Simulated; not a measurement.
# BAs (F-43m): top mode with the field, highest of q along x, y and z against volume, fitted and tested on a withheld row

System: BAs (F-43m), 1 B and 1 As in the cell. From the study “BAs (F-43m): zone-centre modes under pressure”.

Method: DFT LDA, scalar-relativistic, plane waves, PAW; PAW set soft_1. Settings shared by all rows: cutoff 420 eV. These are harmonic frequencies at zero temperature: anharmonic shifts, linewidths and thermal expansion are left out. The PAW files were made for PBE; the program adapts parts of them to the functional of the run, but their partial waves stay those of PBE, an approximation that was not tested in this session. Only the zone centre was solved, so an instability at another wavevector cannot show here.

Each row is one cell with its response, relaxed at fixed volume as far as symmetry leaves anything free; energies are extrapolated to zero smearing, and E0 is that at rest; shape and atoms are relaxed in each cell where symmetry leaves them free.

The table, with one value held back:

```csv
volume (Å³/atom),"top mode with the field, highest of q along x, y and z (cm⁻¹)"
11.918,?
12.183,770.1
12.447,752.5
12.712,735.7
12.977,719.6
13.11,711.8
13.242,704.1
13.507,689.4
13.772,675.2
14.036,661.6
```

Fit the rows given and predict the top mode with the field, highest of q along x, y and z at volume = 11.918 Å³/atom.

**Law.** A mode with a constant Grüneisen parameter γ obeys ln ω = const − γ ln V, a straight line in u = ln(V/13.11). In symbols, ln ω = c0 + c1 u, with top mode with the field, highest of q along x, y and z in cm⁻¹.

**Fit.** Least squares on 9 rows: the means are -9.8811e-4 for u and 6.56884 for ln ω; the sums about the means are Sxx = 0.0171919 and Sxy = -0.01843. So c1 = Sxy/Sxx = -1.072 and c0 = 6.56884 − c1 × (-9.8811e-4) = 6.56779.

| volume (Å³/atom) | u | ln ω | computed | fit | computed − fit |
| --- | --- | --- | --- | --- | --- |
| 12.183 | -0.073334 | 6.6465 | 770.1 | 770.01 | 0.09 |
| 12.447 | -0.051896 | 6.6234 | 752.5 | 752.52 | -0.02 |
| 12.712 | -0.030829 | 6.6008 | 735.7 | 735.71 | -0.01 |
| 12.977 | -0.010197 | 6.5787 | 719.6 | 719.62 | -0.02 |
| 13.11 | 0 | 6.5678 | 711.8 | 711.80 | 0.00 |
| 13.242 | 0.010018 | 6.5569 | 704.1 | 704.19 | -0.09 |
| 13.507 | 0.029833 | 6.5358 | 689.4 | 689.39 | 0.01 |
| 13.772 | 0.049262 | 6.5150 | 675.2 | 675.18 | 0.02 |
| 14.036 | 0.06825 | 6.4947 | 661.6 | 661.58 | 0.02 |

The slope gives γ = −c1 = 1.07: the frequency falls as the cell expands.

**Prediction.** At volume = 11.918 Å³/atom, u = -0.095325, the fit gives ln ω = 6.6700, so the law predicts 788.38 cm⁻¹. The computed value is 788.6 cm⁻¹, 0.22 above the prediction (under 0.1 % of it). The row lies beyond the fitted rows, so this is an extrapolation.

Wall times in the study that this comes from, which may hold more runs than are used here (LDA, BAs, 2 atoms, cutoff 420 eV), all on 4 threads of Intel Xeon Platinum 8581C at 2.30GHz (Emerald Rapids), shared host:

| run | k-mesh | runs | wall time |
| --- | --- | --- | --- |
| cell relaxation | 10×10×10 | 1 | 1.9 s |
| cell relaxation | 12×12×12 | 1 | 1.6 s |
| DFPT phonons and Raman tensors | 12×12×12 | 1 | 41 s |
| SCF | 12×12×12 | 9 | 0.5 to 0.83 s each |
| DFPT phonons | 12×12×12 | 9 | 12 to 14 s each |

[Logs are printed without paths, hosts, clocks, repeated set-up lines and the standing remarks that a program may print on its own settings, such as how far it seeks lower states.]

[Hosts, paths, dates, database ids (printed as entryN), source tags and the programs' standing remarks are cut or masked in the printed files.]
